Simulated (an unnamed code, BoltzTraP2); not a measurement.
**AgBr: band edges, effective masses and transport**

Aim: where do the bands of AgBr have their extrema, how heavy are electrons and holes, and what Seebeck coefficient follows?

Calculated with the unnamed code; DFT LDA, scalar-relativistic, plane waves, PAW.

### Step 1. Starting point

Symmetry: F-43m, No. 216, cubic system. The conventional cell has a = 6.240 Å, b = 6.240 Å, c = 6.240 Å, α = 90.00°, β = 90.00°, γ = 90.00°. Nearest to Ag lie 4 Br at 2.70 Å. Nearest to Br lie 4 Ag at 2.70 Å. Farther neighbours and most contacts between anions are not listed.

### Step 2. A first look on a coarse mesh

A cheap first run: it tells metal from semiconductor and sets the mesh and the occupations of what follows.

Contents of input.yaml:

```yaml
crystal:
  lattice:
    - [0.0, 3.119896, 3.119896]
    - [3.119896, 0.0, 3.119896]
    - [3.119896, 3.119896, 0.0]
  atoms:
    - { symbol: Ag, position: [0.0, 0.0, 0.0] }
    - { symbol: Br, position: [0.25, 0.25, 0.25] }
kpoints:
  mp_grid: { grid: [6, 6, 6] }
hamiltonian:
  xc: lda
scf:
  occupations: { method: gaussian, width: 0.1 }
output:
  forces: true
  stress: true
  eigenvalues: true
```

Run with:

```
$ dft run input.yaml --threads 2 --pin off --max-ram 5120MiB --backend cpu --events-out ev --progress --plain --runs-dir out
```

Numbers of over 12 decimals in the logs are rounded to 6 here.

The log of the run:

```text
Engine: dft, aarch64-unknown-linux-gnu
Pseudopotentials: kind: paw
Pseudopotential: Ag, paw, valence charge 19, recommended cutoff 420 eV (normal), Ag.paw
Pseudopotential: Br, paw, valence charge 7, recommended cutoff 420 eV (normal), Br.paw
Functional definition: SPW92
  exchange = slater_x
  correlation = pw_c
Crystal: 2 atoms, lattice volume = 60.737 Å³
Basis set: ecut = 420 eV, 1243 PW (Γ)
Bands: 17, of which v1, the nominal top of the filled ones, is band 13 counted from 1 (12 counted from 0)
Symmetry: 24 space group operations
Space group: F-43m (ITA 216), of the structure as read, at distance tolerance 3.9e-5 Å
k-points: 16 of 216 (time reversal used)
Non-local potential: Ag, projectors of the file, l = 0: 3, l = 1: 2, l = 2: 2, l = 3: 1
Non-local potential: Br, projectors of the file, l = 0: 2, l = 1: 2, l = 2: 2
PAW form: soft (Blöchl's): semilocal exchange-correlation on the pseudo side does not see the compensation charge
PAW frozen core: Ag, regenerated for the run's functional, and the local potential with it (the file was generated under x = pbe(κ = 0.804, μ = 0.219515), c = pbe(β = 0.066725))
PAW frozen core: Br, regenerated for the run's functional, and the local potential with it (the file was generated under x = pbe(κ = 0.804, μ = 0.219515), c = pbe(β = 0.066725))
PAW one-centre angular grid: Ag, 590 points (default); XC on 64 Gauss nodes
PAW one-centre angular grid: Br, 110 points (default); XC on 64 Gauss nodes
Initial density: superposition of atomic densities (neutral atoms: chi_scale 0, normalization atom), corrected by the library's trained network
Initial wavefunctions: pseudopotential atomic-orbital guess
Functional: x = slater, c = lda
SCF iter   1: F=—  HF=-10152.345095 eV  |F-HF|=—  |Δ(HF+E_count)|=         —  Δρ=7.91e-3  dr2=3.36e-2  ethr=1.77e-3  ⟨swp⟩=5.6  Hψ=1307  notcnv=0
preconditioner: auto → none  [insulator: Δε(μ)=0.677 eV  Ē_g=10.008 eV  σ=0.100 eV  W_gap=1.00  n_scr=14 (ndim 8)  ℏωp=20.2 eV  f_vac=0.194  D(μ)=0.00/eV (n_scr^D=0)  ε∞_Penn≈5.1]
SCF iter   2: F=—  HF=-10152.339044 eV  |F-HF|=—  |Δ(HF+E_count)|=   6.05e-3  Δρ=3.96e-3  dr2=6.38e-3  ethr=1.29e-4  ⟨swp⟩=2.2  Hψ=557  notcnv=0
SCF iter   3: F=—  HF=-10152.337297 eV  |F-HF|=—  |Δ(HF+E_count)|=   1.75e-3  Δρ=1.62e-3  dr2=8.20e-4  ethr=2.46e-5  ⟨swp⟩=2.4  Hψ=441  notcnv=0
SCF iter   4: F=—  HF=-10152.337119 eV  |F-HF|=—  |Δ(HF+E_count)|=   1.78e-4  Δρ=4.57e-4  dr2=9.21e-5  ethr=3.15e-6  ⟨swp⟩=2.2  Hψ=384  notcnv=0
SCF iter   5: F=—  HF=-10152.337087 eV  |F-HF|=—  |Δ(HF+E_count)|=   3.17e-5  Δρ=4.97e-5  dr2=8.05e-7  ethr=3.54e-7  ⟨swp⟩=1.9  Hψ=380  notcnv=0
SCF iter   6: F=-10152.337087 eV  HF=-10152.337087 eV  |F-HF|=4.81e-9  |Δ(HF+E_count)|=   2.99e-8  Δρ=8.44e-6  dr2=2.77e-8  ethr=3.85e-10  ⟨swp⟩=7.1  Hψ=1429  notcnv=0
SCF 1 converged in 6 iterations: F = -10152.337087 eV  dr2 = 2.77e-8
  greatest PAW one-centre occupation: 1.002 electrons in one spin orbital (limit 2), on the Ag atom at site 0 (counted from 0), in its partial waves of l = 0
SCF converged after 6 iterations
Free energy (F): -10152.337087 eV
Harris-Foulkes:  -10152.337087 eV  (|F-HF|=4.81e-9)
Internal energy: -10152.337087 eV  (E = F + TS)
E sigma→0 (E₀):  -10152.337087 eV
Fermi energy:    5.035634 eV
--- Per-component energies (eV) ---
  E_band       = -448.638883
  E_kinetic    = 660.860364
  E_local      = -3863.030306  (includes V_loc(G=0)·N_el)
  E_nonlocal   = 161.133979
  E_hartree    = 1679.126582
  E_xc         = -442.214171
  E_vxc        = -336.045718  (∫ρ·V_xc dr)
  E_paw        = -5933.998968  (= ΣΔE_a)
  E_vpaw       = -429.819084  (= ΣTr[D̂ρ^β])
  E_aug_tail   = 0.000258  (compensation charges beyond the density's cutoff)
  E_ewald      = -2415.146144
  E_core_change = 0.931319  (= ΣΔE_core)
  E_smearing   = -0.000000  (= −TS)
  E_closure    = -0.000000  (closes the sum)
  Σ components = -10152.337087   (vs F -10152.337087, Δ=0.00e0)
--- Forces (eV/Å), atoms counted from 1 ---
  atom   1  Ag     0.00000000     0.00000000    -0.00000000
  atom   2  Br    -0.00000000     0.00000000     0.00000000
  max |Σ_I F_I| component: 2.13e-16 eV/Å
--- Stress (GPa, compression-positive) ---
       -3.535476      -0.000000       0.000000
       -0.000000      -3.535476       0.000000
       -0.000000       0.000000      -3.535476
  P = ⅓ Tr σ = -3.5355 GPa (-35.355 kbar)
--- Band table (eV; the first three rows and the last of 16) ---
  k-point 0: bands = [... 9 lower, 2.1851, 4.6360, 4.6360, 4.6360, 5.4217, 11.7046, 11.7046, 11.7046]
  k-point 1: bands = [... 9 lower, 2.1801, 3.7914, 4.4873, 4.4873, 6.3702, 11.0959, 11.9484, 11.9484]
  k-point 2: bands = [... 9 lower, 2.2008, 2.7897, 4.1794, 4.1794, 7.3734, 10.8976, 12.1526, 12.1526]
  k-point 15: bands = [... 9 lower, 2.3816, 2.4104, 2.8546, 3.3525, 9.6000, 9.6435, 12.4414, 12.6201]
```

It took 1.3 s on 2 threads of Arm Neoverse V2, shared host; peak memory 0.28 GiB.

In the SCF lines HF is the Harris–Foulkes energy and dr2 the Hartree energy of the density residual, in eV; the loop may stop once dr2 is under the threshold and the program's other checks hold. Hψ counts applications of the Hamiltonian.

This step gave:

| Property | Result |
| --- | --- |
| free energy | -10152.3371 eV |
| pressure | -3.535 GPa |
| energy per atom | -5076.1685 eV |
| volume per atom | 30.37 Å³ |
| VBM k | 0, 0, 0 |
| CBM k | 0, 0, 0 |
| gap on the ground-state mesh | 0.7858 eV |
| direct gap on the ground-state mesh | 0.7858 eV |

The cell starts stretched (-3.5 GPa), and the mesh shows a gap of 0.79 eV.

### Step 3. Relaxation

Gaps and masses hang on the geometry, which is therefore relaxed at this level first.

input.yaml, the sections that differ from step 2:

```yaml
kpoints:
  mp_grid: { grid: [8, 8, 8] }
scf:
  occupations: { method: gaussian, width: 0.02 }
relax:
  adjacent_minimum: "off"
  f_tol: 0.005
  max_steps: 80
  cell: { stress_tol: 0.05 }
# crystal, hamiltonian, output: as in step 2
```

The log of the run:

```text
[...]
Crystal: 2 atoms, lattice volume = 60.737 Å³
Basis set: ecut = 420 eV, 1243 PW (Γ)
Bands: 17, of which v1, the nominal top of the filled ones, is band 13 counted from 1 (12 counted from 0)
Symmetry: 24 space group operations
[...]
k-points: 29 of 512 (time reversal used)
[...]
SCF iter   1: F=—  HF=-10152.345768 eV  |F-HF|=—  |Δ(HF+E_count)|=         —  Δρ=7.92e-3  dr2=3.39e-2  ethr=1.77e-3  ⟨swp⟩=5.5  Hψ=2465  notcnv=0
[...]
SCF iter   6: F=-10152.337933 eV  HF=-10152.337933 eV  |F-HF|=4.68e-9  |Δ(HF+E_count)|=   2.70e-8  Δρ=9.12e-6  dr2=3.11e-8  ethr=3.85e-10  ⟨swp⟩=6.9  Hψ=2528  notcnv=0
SCF 1 converged in 6 iterations: F = -10152.337933 eV  dr2 = 3.11e-8
[...]
relax step   1: F+E_penalty+E_count = -10152.33793323 eV  Δ(F+E_penalty+E_count) = +0.000e0 eV  max|allowed force component| = 1.133e-16 eV/Å  Δτ_max = 0.0000 Å  P = -3.545 GPa  Ω = 60.737 Å³  (6 SCF iters, dr2 threshold 1.00e-7 eV, accepted)
Crystal: 2 atoms, lattice volume = 54.280 Å³
Basis set: ecut = 420 eV, 1067 PW (Γ)
[...]
iter 1 solved again at ethr=1.09e-5 eV; its pass at ethr=3.10e-3 eV (dr2=2.84e-3 eV) is discarded
[...]
SCF iter   6: F=-10152.411649 eV  HF=-10152.411649 eV  |F-HF|=7.29e-10  |Δ(HF+E_count)|=   5.12e-9  Δρ=2.36e-6  dr2=1.48e-9  ethr=7.69e-10  ⟨swp⟩=5.3  Hψ=2146  notcnv=0
SCF 2 converged in 6 iterations: F = -10152.411649 eV  dr2 = 1.48e-9
relax step   2: F+E_penalty+E_count = -10152.41164925 eV  Δ(F+E_penalty+E_count) = -7.372e-2 eV  max|allowed force component| = 4.857e-17 eV/Å  Δτ_max = 0.0000 Å  P = +0.419 GPa  Ω = 54.280 Å³  energy of the carried Pulay correction = +9.058e-4 eV  (6 SCF iters, dr2 threshold 2.00e-7 eV, accepted)
Crystal: 2 atoms, lattice volume = 54.897 Å³
[...]
SCF iter   4: F=-10152.412163 eV  HF=-10152.412163 eV  |F-HF|=4.00e-8  |Δ(HF+E_count)|=   4.13e-7  Δρ=1.01e-5  dr2=5.59e-8  ethr=7.69e-10  ⟨swp⟩=4.0  Hψ=2151  notcnv=0
SCF 3 converged in 4 iterations: F = -10152.412163 eV  dr2 = 5.59e-8
relax step   3: F+E_penalty+E_count = -10152.41216262 eV  Δ(F+E_penalty+E_count) = -5.134e-4 eV  max|allowed force component| = 4.366e-17 eV/Å  Δτ_max = 0.0000 Å  P = -0.099 GPa  Ω = 54.897 Å³  energy of the carried Pulay correction = +8.149e-4 eV  (4 SCF iters, dr2 threshold 2.00e-7 eV, accepted)
[...]
relax step   4: F+E_penalty+E_count = -10152.41221738 eV  Δ(F+E_penalty+E_count) = -5.476e-5 eV  max|allowed force component| = 6.014e-17 eV/Å  Δτ_max = 0.0000 Å  P = -0.002 GPa  Ω = 54.778 Å³  energy of the carried Pulay correction = +8.324e-4 eV  (4 SCF iters, dr2 threshold 2.45e-8 eV, accepted)
[...]
SCF iter   6: F=-10152.411240 eV  HF=-10152.411240 eV  |F-HF|=3.64e-12  |Δ(HF+E_count)|=  3.09e-11  Δρ=1.04e-7  dr2=1.69e-12  ethr=1.00e-12  ⟨swp⟩=6.0  Hψ=2278  notcnv=0
SCF 5 converged in 6 iterations: F = -10152.411240 eV  dr2 = 1.69e-12
relax step   5: F+E_penalty+E_count = -10152.41124003 eV  Δ(F+E_penalty+E_count) = +9.774e-4 eV  max|allowed force component| = 6.014e-17 eV/Å  Δτ_max = 0.0000 Å  P = +0.004 GPa  Ω = 54.778 Å³  stress off target by 3.59e-3 GPa  SCF on the basis re-selected at this cell (its energy is not comparable with the rows above)  (6 SCF iters)
basis re-selected at this cell: Δ(F+E_penalty+E_count) = +9.774e-4 eV, ΔP = +0.005 GPa vs the last step (what re-selecting the basis moved, of the pressure what is left beyond the Pulay correction that the steps carried, after the strain that the cell walked since its last selection, with what the two solves' SCF thresholds leave and, on support functions, any second-order correction that the steps lacked; it is no m [...]
SCF converged after 6 iterations
Free energy (F): -10152.411240 eV
[...]
Internal energy: -10152.411240 eV  (E = F + TS)
E sigma→0 (E₀):  -10152.411240 eV
Fermi energy:    6.423103 eV
[...]
--- Stress (GPa, compression-positive) ---
        0.003593      -0.000000      -0.000000
        0.000000       0.003593      -0.000000
       -0.000000       0.000000       0.003593
  P = ⅓ Tr σ = 0.0036 GPa (0.036 kbar)
--- Band table (eV; the first three rows and the last of 29) ---
  k-point 0: bands = [... 9 lower, 3.2231, 6.0846, 6.0846, 6.0846, 6.7610, 13.0502, 13.0502, 13.0502]
  k-point 1: bands = [... 9 lower, 3.2176, 5.4091, 5.9790, 5.9790, 7.4795, 12.6489, 13.2248, 13.2248]
  k-point 2: bands = [... 9 lower, 3.2211, 4.4998, 5.7206, 5.7206, 8.3992, 12.2758, 13.5068, 13.5068]
  k-point 28: bands = [... 9 lower, 3.4794, 3.6200, 3.7370, 4.6211, 11.4694, 11.6216, 13.0984, 13.9359]
--- Relaxed structure (4 steps of the walk, 4 accepted, 1 SCFs on fresh bases) ---
  F+E_penalty+E_count = -10152.41124003 eV   max|allowed force component| = 6.014e-17 eV/Å   (the final SCF, on the basis selected at the relaxed cell)
  cell:  # Å, volume = 54.7777 Å³
    - [0, 3.014333, 3.014333]
    - [3.014333, 0, 3.014333]
    - [3.014333, 3.014333, 0]
  atoms:
    - { symbol: Ag, position: [0, 0, 0] }
    - { symbol: Br, position: [0.250000, 0.250000, 0.25] }
```

Run time: 7.6 s. Hardware: 2 threads; peak memory 0.33 GiB.

The steps of the relaxation:

```csv
step,energy less that of the first step (eV),largest force component (eV/Å),pressure (GPa),volume (Å³)
1,0.0000,0.0000,-3.54,60.74
2,-0.0737,0.0000,0.42,54.28
3,-0.0742,0.0000,-0.10,54.90
4,-0.0743,0.0000,0.00,54.78
5*,-0.0733,0.0000,0.00,54.78
```

Relaxation steps marked * repeat the geometry before them on a plane-wave basis chosen anew for their cell, so energy and pressure can jump there.

The run keeps the 24 symmetry operations that it works with, so distortions that break them were not tested.

```csv
"conventional cell, symmetrised",before,after,change
a (Å),6.240,6.029,-3.4 %
b (Å),6.240,6.029,-3.4 %
c (Å),6.240,6.029,-3.4 %
volume (Å³/atom),30.37,27.39,-9.8 %
```

Final coordinates:

```xyz
2
Lattice="0.0000 3.0143 3.0143 3.0143 0.0000 3.0143 3.0143 3.0143 0.0000" Properties=species:S:1:pos:R:3 pbc="T T T"
Ag    0.0000    0.0000    0.0000
Br    1.5072    1.5072    1.5072
```

This step gave:

| Item | Value |
| --- | --- |
| free energy | -10152.4112 eV |
| pressure | 0.003593 GPa |
| energy per atom | -5076.2056 eV |
| volume per atom | 27.39 Å³ |
| gap on the ground-state mesh | 0.6764 eV |
| direct gap on the ground-state mesh | 0.6764 eV |

The relaxation ends with a pressure of 0.00 GPa.

### Step 4. Relaxation

This relaxation starts from the cell in which the run before ended, with a plane-wave basis chosen for that cell.

input.yaml, the sections that differ from step 3:

```yaml
crystal:
  lattice:
    - [0.0, 3.0143333391, 3.0143333391]
    - [3.0143333391, 0.0, 3.0143333391]
    - [3.0143333391, 3.0143333391, 0.0]
  atoms:
    - { symbol: Ag, position: [0.0, 0.0, 0.0] }
    - { symbol: Br, position: [0.25, 0.25, 0.25] }
output:
  forces: true
  stress: true
  eigenvalues: true
  write_density: true
  write_potential: true
  elf: true
  volumetric_format: npy
# kpoints, hamiltonian, scf, relax: as in step 3
```

The log of the run:

```text
[...]
Crystal: 2 atoms, lattice volume = 54.778 Å³
Basis set: ecut = 420 eV, 1067 PW (Γ)
Bands: 17, of which v1, the nominal top of the filled ones, is band 13 counted from 1 (12 counted from 0)
Symmetry: 24 space group operations
[...]
k-points: 29 of 512 (time reversal used)
[...]
k-point 28: bands = [... 9 lower, 3.4794, 3.6200, 3.7370, 4.6211, 11.4694, 11.6216, 13.0984, 13.9359]
--- Relaxed structure (1 steps of the walk, 1 accepted, 1 SCFs on fresh bases) ---
[...]
cell:  # Å, volume = 54.7777 Å³
    - [0.0, 3.0143333391, 3.0143333391]
    - [3.0143333391, 0.0, 3.0143333391]
    - [3.0143333391, 3.0143333391, 0.0]
  atoms:
    - { symbol: Ag, position: [0.0, 0.0, 0.0] }
    - { symbol: Br, position: [0.25, 0.25, 0.25] }
[key lines of the parts left out:]
SCF converged after 5 iterations
Free energy (F): -10152.411240 eV
Fermi energy:    6.423103 eV
P = ⅓ Tr σ = 0.0036 GPa (0.036 kbar)
```

It took 3 s on 2 threads; peak memory 0.32 GiB; 5.8 s of CPU time.

Little changed from the start: no atom moved by 0.005 Å and no cell edge by 0.1 %.

Numbers from this step:

```
pressure : 0.003595 GPa
```

### Step 5. Tight relaxation

The runs that follow take small differences, which need a base closer to rest than an ordinary relaxation gives.

input.yaml, the sections that differ from step 4:

```yaml
scf:
  occupations: { method: fixed }
output:
  forces: true
  stress: true
  eigenvalues: true
relax:
  adjacent_minimum: "off"
  f_tol: 0.001
  max_steps: 60
  cell: { stress_tol: 0.01 }
# crystal, kpoints, hamiltonian: as in step 4
```

The log of the run:

```text
[...]
Crystal: 2 atoms, lattice volume = 54.778 Å³
Basis set: ecut = 420 eV, 1067 PW (Γ)
Bands: 17, of which v1, the nominal top of the filled ones, is band 13 counted from 1 (12 counted from 0)
Symmetry: 24 space group operations
[...]
k-points: 29 of 512 (time reversal used)
[...]
k-point 28: bands = [... 9 lower, 3.4794, 3.6200, 3.7370, 4.6211, 11.4694, 11.6216, 13.0984, 13.9359]
--- Relaxed structure (1 steps of the walk, 1 accepted, 1 SCFs on fresh bases) ---
[...]
cell:  # Å, volume = 54.7777 Å³
    - [0.0, 3.0143333391, 3.0143333391]
    - [3.0143333391, 0.0, 3.0143333391]
    - [3.0143333391, 3.0143333391, 0.0]
  atoms:
    - { symbol: Ag, position: [0.0, 0.0, 0.0] }
    - { symbol: Br, position: [0.25, 0.25, 0.25] }
[key lines of the parts left out:]
SCF converged after 6 iterations
Free energy (F): -10152.411240 eV
Fermi energy:    6.084556 eV
P = ⅓ Tr σ = 0.0036 GPa (0.036 kbar)
```

Run time: 2.9 s. Hardware: 2 threads; peak memory 0.32 GiB; 5.5 s of CPU time.

Little changed from the start: no atom moved by 0.005 Å and no cell edge by 0.1 %.

This step gave:

| Item | Value |
| --- | --- |
| pressure | 0.003594 GPa |

### Step 6. Bands over the whole zone

Transport needs the bands over the whole zone. They are solved at fixed density on 20×20×20 points, with empty bands.

input.yaml, the sections that differ from step 5:

```yaml
kpoints:
  mp_grid: { grid: [8, 8, 8] }
  band_path:
    path:
      - [[0.0, 0.0, 0.0], [-0.5, -0.5, 0.0], [-0.375, -0.375, 0.25]]
      - [[-0.375, 0.0, 0.375], [0.0, 0.0, 0.0], [0.0, 0.0, 0.5], [-0.5, -0.25, 0.25], [-0.5, -0.5, 0.0]]
    npoints: 8
scf:
  occupations: { method: gaussian, width: 0.01 }
  n_extra_bands: 8
output:
  eigenvalues: true
  boltztrap: { nscf_kmesh: [20, 20, 20] }
checkpoint:
  read: start.run
  write: ck
  compress: false
  write_wavefunctions: false
  write_every: 100000
# crystal, hamiltonian: as in step 5
# relax: removed
```

The log of the run:

```text
[...]
Crystal: 2 atoms, lattice volume = 54.778 Å³
Basis set: ecut = 420 eV, 1067 PW (Γ)
Bands: 21, of which v1, the nominal top of the filled ones, is band 13 counted from 1 (12 counted from 0)
Symmetry: 24 space group operations
[...]
k-points: 29 of 512 (time reversal used)
[...]
Stability of the state it starts from, as read at its close in the unpolarized treatment: not read negative (Ritz values of 1 − χ₀K, real part plus size of imaginary part, from 1.0 to 2.0, by its mixing steps under the symmetry group of the SCF that read it)
[...]
SCF iter   2: F=-10152.411240 eV  HF=-10152.411240 eV  |F-HF|=2.89e-10  |Δ(HF+E_count)|=  1.64e-10  Δρ=8.77e-7  dr2=3.27e-10  ethr=1.05e-12  ⟨swp⟩=6.6  Hψ=2459  notcnv=0
SCF 1 converged in 2 iterations: F = -10152.411240 eV  dr2 = 3.27e-10
[...]
NSCF: frozen V_eff on 50 k-points
[...]
SCF converged after 2 iterations
Free energy (F): -10152.411240 eV
[...]
Internal energy: -10152.411240 eV  (E = F + TS)
E sigma→0 (E₀):  -10152.411240 eV
Fermi energy:    6.422861 eV
[...]
--- Band table (eV; the first three rows and the last of 29) ---
  k-point 0: bands = [... 9 lower, 3.2231, 6.0846, 6.0846, 6.0846, 6.7610, 13.0502, 13.0502, 13.0502, ... 4 higher]
  k-point 1: bands = [... 9 lower, 3.2176, 5.4091, 5.9790, 5.9790, 7.4795, 12.6489, 13.2248, 13.2248, ... 4 higher]
  k-point 2: bands = [... 9 lower, 3.2211, 4.4998, 5.7206, 5.7206, 8.3992, 12.2758, 13.5068, 13.5068, ... 4 higher]
  k-point 28: bands = [... 9 lower, 3.4794, 3.6200, 3.7370, 4.6211, 11.4694, 11.6216, 13.0984, 13.9359, ... 4 higher]
```

It took 12 s on 2 threads; peak memory 0.37 GiB.

Electronic bands along the path, in eV, zero at the Fermi level of the run; v1 is the highest filled band, c1 the lowest empty one:

```csv
point,v4,v3,v2,v1,c1,c2
Γ,-3.20,-0.34,-0.34,-0.34,0.34,6.63
halfway,-3.12,-1.65,-1.24,-1.24,2.63,4.96
X,-3.05,-2.71,-2.16,-2.16,3.52,4.47
halfway,-3.08,-2.89,-2.19,-2.05,3.79,4.63
U,-3.14,-2.88,-2.24,-1.77,4.19,5.05
jump to K,-3.14,-2.88,-2.24,-1.77,4.19,5.05
halfway,-3.15,-2.05,-1.45,-0.73,2.72,5.81
Γ,-3.20,-0.34,-0.34,-0.34,0.34,6.63
halfway,-3.20,-1.92,-0.70,-0.70,1.98,5.85
L,-3.14,-3.02,-1.09,-1.09,2.64,6.49
halfway,-3.14,-2.92,-1.86,-1.42,3.88,5.64
W,-2.94,-2.80,-2.69,-1.80,5.05,5.20
halfway,-3.03,-2.90,-2.36,-1.94,4.12,4.73
X,-3.05,-2.71,-2.16,-2.16,3.52,4.47
```

The electronic bands as a text plot (rows in eV, shown from -5.4 to 4.5 only):

```
    4.3 |            +   +++                           +     +
    3.8 |              ++   ++                        +       ++
    3.4 |         +++++       ++                     +          +
    3.0 |       ++                                  +
    2.6 |     ++                +              +++++
    2.2 |                        ++          ++
    1.8 |    +                              +
    1.4 |  ++                      ++      +
    1.0 |                                ++
    0.6 | +                          +  +
    0.1 |+                            ++
   -0.3 |**                        ********
   -0.7 | ***                   ******  *  ****
   -1.1 |  *****            **** ****    **    *******
   -1.5 |    *****         *    ***        *        *****
   -1.9 |       *****  **** *****           *         ** *******
   -2.3 |         *  *******  **             **         *    ****
   -2.7 |          ***********                 **     ***********
   -3.1 |********************************************************
   -3.6 |
   -4.0 |
   -4.4 |         **********                           **********
   -4.8 |*********         **********************************
   -5.2 | ******************  ********   ************      ******
         Γ           X  U|K            Γ         L        W     X
```

On this path the gap is direct, 0.68 eV, with the valence top at Γ and the conduction bottom at Γ.

(Continued in part 2 of 2.)

[Launcher and loader lines and one remark on files are left out of these logs.]

[Logs are printed without paths, hosts, clocks, repeated set-up lines and the standing remarks that a program may print on its own settings, such as how far it seeks lower states.]

[Hosts, paths, dates, database ids (printed as entryN), source tags and the programs' standing remarks are cut or masked in the printed files.]
